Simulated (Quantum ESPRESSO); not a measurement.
# Monolayer P, strain +4 %: surface electronic structure, part 2 of 5

How far below the vacuum do the levels of monolayer P, strain +4 % lie, and where along the normal do they sit?

Quantum ESPRESSO 7.5; DFT, PBEsol, plane waves, ultrasoft GBRV pseudopotentials, scalar-relativistic.

So far: The starting structure; Relaxation.

## Step 3: Self-consistent run

The self-consistent run comes first.

scf.in reads:

```
&control
  calculation = 'scf'
  prefix = 'pes'
  outdir = './tmp'
  pseudo_dir = './pp'
  tprnfor = .true.
/
&system
  ibrav = 0
  nat = 4
  ntyp = 1
  ecutwfc = 40.0
  ecutrho = 200.0
  occupations = 'smearing'
  nbnd = 18
  smearing = 'fd'
  degauss = 0.00147
/
&electrons
  conv_thr = 2.4e-08
  mixing_beta = 0.3
  electron_maxstep = 120
  mixing_mode = 'local-TF'
/
ATOMIC_SPECIES
P 30.9738 p_pbesol_v1.5.uspp.F.UPF
CELL_PARAMETERS angstrom
 4.554472130 0.000000000 0.000000000
 0.000000000 3.449056200 0.000000000
 0.000000000 0.000000000 17.130767890
ATOMIC_POSITIONS crystal
P 0.410635640 0.000000000 0.560776590
P 0.089364360 0.500000000 0.560776590
P 0.910635640 0.500000000 0.439223410
P 0.589364360 0.000000000 0.439223410
K_POINTS automatic
6 8 1 0 0 0
```

The run is started by

```
$ OMP_NUM_THREADS=1 mpirun -n 4 pw.x -nk 4 -in scf.in > scf.out
```

Output:

```text
[banner, memory and clock lines left out]
Program PWSCF v.7.5 starts

          URL

     Message from routine setup:
     using ibrav=0 with symmetry is DISCOURAGED, use correct ibrav instead

     G-vector sticks info

     bravais-lattice index     =            0
     lattice parameter (alat)  =       8.6067  a.u.
     unit-cell volume          =    1815.9829 (a.u.)^3
     number of atoms/cell      =            4
     number of atomic types    =            1
     number of electrons       =        20.00
     number of Kohn-Sham states=           18
     kinetic-energy cutoff     =      40.0000  Ry
     charge density cutoff     =     200.0000  Ry
     scf convergence threshold =      2.4E-08
     mixing beta               =       0.3000
     number of iterations used =            8  local-TF  mixing
     Exchange-correlation= SLA  PW   PSX  PSC
                           (   1   4  10   8   0   0   0)

     celldm(1)=   8.606705  celldm(2)=   0.000000  celldm(3)=   0.000000
     celldm(4)=   0.000000  celldm(5)=   0.000000  celldm(6)=   0.000000

     crystal axes: (cart. coord. in units of alat)
               a(1) = (   1.000000   0.000000   0.000000 )
               a(2) = (   0.000000   0.757290   0.000000 )
               a(3) = (   0.000000   0.000000   3.761307 )

     reciprocal axes: (cart. coord. in units 2 pi/alat)
               b(1) = (  1.000000  0.000000  0.000000 )
               b(2) = (  0.000000  1.320498  0.000000 )
               b(3) = (  0.000000  0.000000  0.265865 )

     PseudoPot. # 1 for P  read from file:
     ./pp/p_pbesol_v1.5.uspp.F.UPF
     Pseudo is Ultrasoft + core correction, Zval =  5.0
     Generated by new atomic code, or converted to UPF format
     Using radial grid of  903 points,  6 beta functions with:
                l(1) =   0
                l(2) =   0
                l(3) =   1
                l(4) =   1
                l(5) =   2
                l(6) =   2
     Q(r) pseudized with  8 coefficients,  rinner =    1.300   1.300   1.300
                                                       1.300   1.300

     atomic species   valence    mass     pseudopotential
     P                 5.00    30.97380     P ( 1.00)

      8 Sym. Ops., with inversion, found ( 4 have fractional translation)

   Cartesian axes

     site n.     atom                  positions (alat units)
         1        P      tau(   1) = (   0.4106356   0.0000000   2.1092529  )
         2        P      tau(   2) = (   0.0893644   0.3786450   2.1092529  )
         3        P      tau(   3) = (   0.9106356   0.3786450   1.6520541  )
         4        P      tau(   4) = (   0.5893644   0.0000000   1.6520541  )

     number of k points=    20  Fermi-Dirac smearing, width (Ry)=  0.0015
                       cart. coord. in units 2pi/alat
        k(    1) = (   0.0000000   0.0000000   0.0000000), wk =   0.0416667
        k(    2) = (   0.0000000   0.1650623   0.0000000), wk =   0.0833333
        k(    3) = (   0.0000000   0.3301245   0.0000000), wk =   0.0833333
        k(    4) = (   0.0000000   0.4951868   0.0000000), wk =   0.0833333
        k(    5) = (   0.0000000  -0.6602490   0.0000000), wk =   0.0416667
        k(    6) = (   0.1666667   0.0000000   0.0000000), wk =   0.0833333
        k(    7) = (   0.1666667   0.1650623   0.0000000), wk =   0.1666667
        k(    8) = (   0.1666667   0.3301245   0.0000000), wk =   0.1666667
        k(    9) = (   0.1666667   0.4951868   0.0000000), wk =   0.1666667
        k(   10) = (   0.1666667  -0.6602490   0.0000000), wk =   0.0833333
        k(   11) = (   0.3333333   0.0000000   0.0000000), wk =   0.0833333
        k(   12) = (   0.3333333   0.1650623   0.0000000), wk =   0.1666667
        k(   13) = (   0.3333333   0.3301245   0.0000000), wk =   0.1666667
        k(   14) = (   0.3333333   0.4951868   0.0000000), wk =   0.1666667
        k(   15) = (   0.3333333  -0.6602490   0.0000000), wk =   0.0833333
        k(   16) = (  -0.5000000   0.0000000   0.0000000), wk =   0.0416667
        k(   17) = (  -0.5000000   0.1650623   0.0000000), wk =   0.0833333
        k(   18) = (  -0.5000000   0.3301245   0.0000000), wk =   0.0833333
        k(   19) = (  -0.5000000   0.4951868   0.0000000), wk =   0.0833333
        k(   20) = (  -0.5000000  -0.6602490   0.0000000), wk =   0.0416667

     Dense  grid:    86839 G-vectors     FFT dimensions: (  40,  30, 150)

     Smooth grid:    62091 G-vectors     FFT dimensions: (  36,  30, 135)

     Initial potential from superposition of free atoms

     starting charge      19.9994, renormalised to      20.0000

     negative rho (up, down):  1.138E-04 0.000E+00
     Starting wfcs are   16 randomized atomic wfcs +    2 random wfcs

     per-process dynamical memory:    63.1 Mb

     Self-consistent Calculation

     iteration #  1     ecut=    40.00 Ry     beta= 0.30
     Davidson diagonalization with overlap
     ethr =  1.00E-02,  avg # of iterations =  5.3

     Threshold (ethr) on eigenvalues was too large:
     Diagonalizing with lowered threshold

     Davidson diagonalization with overlap
     ethr =  2.87E-04,  avg # of iterations =  3.4

     negative rho (up, down):  6.160E-06 0.000E+00

     total energy              =     -61.89607073 Ry
     estimated scf accuracy    <       0.05801539 Ry

     iteration #  2     ecut=    40.00 Ry     beta= 0.30
     Davidson diagonalization with overlap
     ethr =  2.90E-04,  avg # of iterations =  1.2

     total energy              =     -61.88594182 Ry
     estimated scf accuracy    <       0.03575829 Ry

     iteration #  3     ecut=    40.00 Ry     beta= 0.30
     Davidson diagonalization with overlap
     ethr =  1.79E-04,  avg # of iterations =  3.4

     total energy              =     -61.88748804 Ry
     estimated scf accuracy    <       0.00129482 Ry

     iteration #  4     ecut=    40.00 Ry     beta= 0.30
     Davidson diagonalization with overlap
     ethr =  6.47E-06,  avg # of iterations =  6.3

     total energy              =     -61.88743385 Ry
     estimated scf accuracy    <       0.00083502 Ry

     iteration #  5     ecut=    40.00 Ry     beta= 0.30
     Davidson diagonalization with overlap
     ethr =  4.18E-06,  avg # of iterations =  5.0

     total energy              =     -61.88745730 Ry
     estimated scf accuracy    <       0.00027211 Ry

     iteration #  6     ecut=    40.00 Ry     beta= 0.30
     Davidson diagonalization with overlap
     ethr =  1.36E-06,  avg # of iterations =  4.8

     negative rho (up, down):  7.780E-06 0.000E+00

     total energy              =     -61.88749477 Ry
     estimated scf accuracy    <       0.00019477 Ry

     iteration #  7     ecut=    40.00 Ry     beta= 0.30
     Davidson diagonalization with overlap
     ethr =  9.74E-07,  avg # of iterations =  4.8

     negative rho (up, down):  1.037E-04 0.000E+00

     total energy              =     -61.88753262 Ry
     estimated scf accuracy    <       0.00003752 Ry

     iteration #  8     ecut=    40.00 Ry     beta= 0.30
     Davidson diagonalization with overlap
     ethr =  1.88E-07,  avg # of iterations =  4.6

     negative rho (up, down):  3.746E-04 0.000E+00

     total energy              =     -61.88761398 Ry
     estimated scf accuracy    <       0.00002658 Ry

     iteration #  9     ecut=    40.00 Ry     beta= 0.30
     Davidson diagonalization with overlap
     ethr =  1.33E-07,  avg # of iterations =  5.8

     negative rho (up, down):  2.711E-04 0.000E+00

     total energy              =     -61.88762029 Ry
     estimated scf accuracy    <       0.00000189 Ry

     iteration # 10     ecut=    40.00 Ry     beta= 0.30
     Davidson diagonalization with overlap
     ethr =  9.43E-09,  avg # of iterations =  4.2

     negative rho (up, down):  2.797E-04 0.000E+00

     total energy              =     -61.88762225 Ry
     estimated scf accuracy    <       0.00000047 Ry

     iteration # 11     ecut=    40.00 Ry     beta= 0.30
     Davidson diagonalization with overlap
     ethr =  2.34E-09,  avg # of iterations =  2.3

     negative rho (up, down):  2.905E-04 0.000E+00

     End of self-consistent calculation

          k = 0.0000 0.0000 0.0000 (  7765 PWs)   bands (ev):

   -16.4539 -13.7975 -10.8617  -7.1479  -6.1799  -6.0057  -5.5217  -3.7918
    -3.0614  -1.6180  -0.6936  -0.4944   0.2729   1.1999   2.9199   2.9504
     4.0031   4.0661

          k = 0.0000 0.1651 0.0000 (  7783 PWs)   bands (ev):

   -16.2865 -13.6208 -11.0159  -7.0258  -6.5688  -6.1877  -5.8589  -4.3441
    -3.0327  -1.7127  -0.3387   0.4613   0.5229   1.3660   3.0504   3.1105
     3.3530   3.7812

          k = 0.0000 0.3301 0.0000 (  7783 PWs)   bands (ev):

   -15.7902 -13.0932 -11.6256  -7.9144  -6.9083  -6.7012  -5.4394  -4.5170
    -3.1561  -2.1628  -0.4180   0.0958   1.3411   1.8335   2.6377   3.6745
     3.7106   3.7490

          k = 0.0000 0.4952 0.0000 (  7749 PWs)   bands (ev):

   -14.9852 -12.7106 -12.2232  -9.5525  -6.8955  -6.3756  -4.8380  -4.2887
    -3.6218  -2.9229  -0.3038   0.1024   0.2171   1.1991   1.7249   3.1699
     4.5556   4.6991

          k = 0.0000-0.6602 0.0000 (  7758 PWs)   bands (ev):

   -13.9200 -13.9200 -11.0291 -11.0291  -6.4910  -6.4910  -4.3246  -4.3246
    -3.6077  -3.6077  -0.3177  -0.3177   0.5537   0.5537   2.0812   2.0812
     5.0735   5.0735

          k = 0.1667 0.0000 0.0000 (  7781 PWs)   bands (ev):

   -16.3145 -14.0111 -10.8459  -7.8558  -5.8023  -5.5075  -5.4106  -3.8944
    -2.5606  -2.3467  -0.5608  -0.0517   0.1665   1.1042   3.1148   3.2748
     3.3602   3.7181

          k = 0.1667 0.1651 0.0000 (  7768 PWs)   bands (ev):

   -16.1483 -13.8449 -10.9396  -7.8429  -6.3942  -6.0024  -5.0784  -4.5882
    -2.6831  -2.3508   0.2080   0.4975   0.6402   1.2709   2.4938   3.3016
     3.3624   3.7783

          k = 0.1667 0.3301 0.0000 (  7771 PWs)   bands (ev):

   -15.6565 -13.3713 -11.3882  -8.3256  -7.2069  -6.5419  -4.8146  -4.7579
    -3.1990  -2.4981   0.1908   0.4146   0.9844   1.9069   3.1737   3.4953
     3.4958   3.8797

          k = 0.1667 0.4952 0.0000 (  7758 PWs)   bands (ev):

[...]
4.2273   4.7446

          k = 0.1667-0.6602 0.0000 (  7732 PWs)   bands (ev):

[...]
4.7311   4.7311

          k = 0.3333 0.0000 0.0000 (  7767 PWs)   bands (ev):

[...]
3.6842   4.0812

          k = 0.3333 0.1651 0.0000 (  7769 PWs)   bands (ev):

[...]
3.8777   4.0274

          k = 0.3333 0.3301 0.0000 (  7743 PWs)   bands (ev):

[...]
3.7500   4.4463

          k = 0.3333 0.4952 0.0000 (  7739 PWs)   bands (ev):

[...]
4.7290   5.1057

          k = 0.3333-0.6602 0.0000 (  7716 PWs)   bands (ev):

[...]
4.5641   4.5641

          k =-0.5000 0.0000 0.0000 (  7798 PWs)   bands (ev):

[...]
4.5154   4.5154

          k =-0.5000 0.1651 0.0000 (  7794 PWs)   bands (ev):

   -15.1370 -15.1370  -9.9020  -9.9020  -5.8002  -5.8002  -4.3650  -4.3650
    -2.7410  -2.7410   0.4636   0.4636   1.6233   1.6233   2.2767   2.2767
     4.7384   4.7384

          k =-0.5000 0.3301 0.0000 (  7770 PWs)   bands (ev):

   -14.6803 -14.6803 -10.0541 -10.0541  -7.0521  -7.0521  -4.4552  -4.4552
    -3.0465  -3.0465   0.9777   0.9777   1.9893   1.9893   3.4139   3.4139
     4.4390   4.4390

          k =-0.5000 0.4952 0.0000 (  7718 PWs)   bands (ev):

   -14.0132 -14.0132 -10.8097 -10.8097  -7.1494  -7.1494  -5.3035  -5.3035
    -2.9445  -2.9445   1.1087   1.1087   1.8341   1.8341   4.0183   4.0184
     4.9660   4.9660

          k =-0.5000-0.6602 0.0000 (  7704 PWs)   bands (ev):

   -13.5657 -13.5657 -11.3932 -11.3932  -6.4956  -6.4956  -6.2726  -6.2726
    -2.7534  -2.7534   0.7839   0.7839   2.2580   2.2580   3.7935   3.7935
     4.7122   4.7122

     the Fermi energy is    -1.2135 ev

!    total energy              =     -61.88762237 Ry
     estimated scf accuracy    <       0.00000002 Ry
     smearing contrib. (-TS)   =      -0.00000000 Ry
     internal energy E=F+TS    =     -61.88762237 Ry

     The total energy is F=E-TS. E is the sum of the following terms:
     one-electron contribution =    -270.18080807 Ry
     hartree contribution      =     138.51693008 Ry
     xc contribution           =     -23.29480195 Ry
     ewald contribution        =      93.07105757 Ry

     convergence has been achieved in  11 iterations

     negative rho (up, down):  2.905E-04 0.000E+00

     Forces acting on atoms (cartesian axes, Ry/au):

     atom    1 type  1   force =     0.00069361   -0.00000000    0.00091533
     atom    2 type  1   force =    -0.00069361   -0.00000000    0.00091533
     atom    3 type  1   force =     0.00069361   -0.00000000   -0.00091533
     atom    4 type  1   force =    -0.00069361    0.00000000   -0.00091533

     Total force =     0.002297     Total SCF correction =     0.000219

     XML data file, charge density, pseudopotentials, collected wavefunctions

                                        0.00s GPU  (     320 calls)
```

Elapsed: 26 s, on 4 MPI ranks of Intel Xeon at 2.70GHz, shared host.

Numbers from this step:

- free energy: -842.0240 eV
- Fermi energy: -1.214 eV
- gap on the k-mesh: 0.9244 eV

## Step 4: Planar potential and vacuum level

pp.x writes the bare plus Hartree potential and average.x takes its planar mean, whose flat part in the vacuum is the vacuum level.

pp.in reads:

```
&inputpp
  prefix = 'pes'
  outdir = './tmp'
  filplot = 'v.dat'
  plot_num = 11
/
```

average.in reads:

```
1
v.dat
1.0
400
3
3.779
```

The run is started by

```
$ OMP_NUM_THREADS=1 pp.x -in pp.in > pp.out
$ OMP_NUM_THREADS=1 average.x < average.in > average.out
```

Output:

```text
[banner, memory and clock lines left out]
Program POST-PROC v.7.5 starts

          URL

     ./tmp/pes.save/

     IMPORTANT: XC functional enforced from input :
     Exchange-correlation= PBESOL
                           (   1   4  10   8   0   0   0)
     Any further DFT definition will be discarded
     Please, verify this is what you really want

     G-vector sticks info

     negative rho (up, down):  2.905E-04 0.000E+00

     Calling punch_plot, plot_num =  11
     Writing data to file  v.dat
     Message from routine chdens:
     namelist plot not found or invalid, exiting
```

Run time: 3.5 s. Hardware: 1 MPI rank.

This step gave:

```yaml
ionisation_potential_upper_face: 5.051 eV
upper_vacuum_level_less_the_lowest_empty_level_kohn_sham_affinity: 4.127 eV
ionisation_potential_lower_face: 5.051 eV
```

From the valence-band maximum. Planar mean, electrostatic potential against z:

z (Å), planar mean, electrostatic potential (eV) and a bar from the least value:
```
      0.0        5.1 ##############################
      0.5        5.1 ##############################
      1.0        5.1 ##############################
      1.5        5.1 ##############################
      2.0        5.1 ##############################
      2.5        5.1 ##############################
      3.0        5.1 ##############################
      3.5        5.1 ##############################
      4.0        5.0 ##############################
      4.5        5.0 ##############################
      5.0        5.0 ##############################
      5.5        4.9 ##############################
      6.0        4.5 #############################
      6.5        2.4 ##########################
      7.0       -5.9 ##############
      7.5      -16.1 
      8.0       -8.0 ###########
      8.5       -0.4 ######################
      9.0       -4.8 ################
      9.5      -15.7 #
     10.0       -9.5 #########
     10.5        1.1 ########################
     11.0        4.2 #############################
     11.5        4.9 ##############################
     12.0        5.0 ##############################
     12.5        5.0 ##############################
     13.0        5.0 ##############################
     13.5        5.1 ##############################
     14.0        5.1 ##############################
     14.5        5.1 ##############################
     15.0        5.1 ##############################
     15.5        5.1 ##############################
     16.0        5.1 ##############################
     16.5        5.1 ##############################
     17.0        5.1 ##############################
```

(Part 2 of 5 ends here.)

[Logs are printed without paths, hosts, clocks, repeated set-up lines and the standing remarks that a program may print on its own settings, such as how far it seeks lower states.]

[Hosts, paths, dates, database ids (printed as entryN), source tags and the programs' standing remarks are cut or masked in the printed files.]

[Maps of the electrostatic potential energy from the unnamed code leave out the sawtooth potential of an applied field or a dipole correction, so their vacuum need not be flat; work functions include it.]
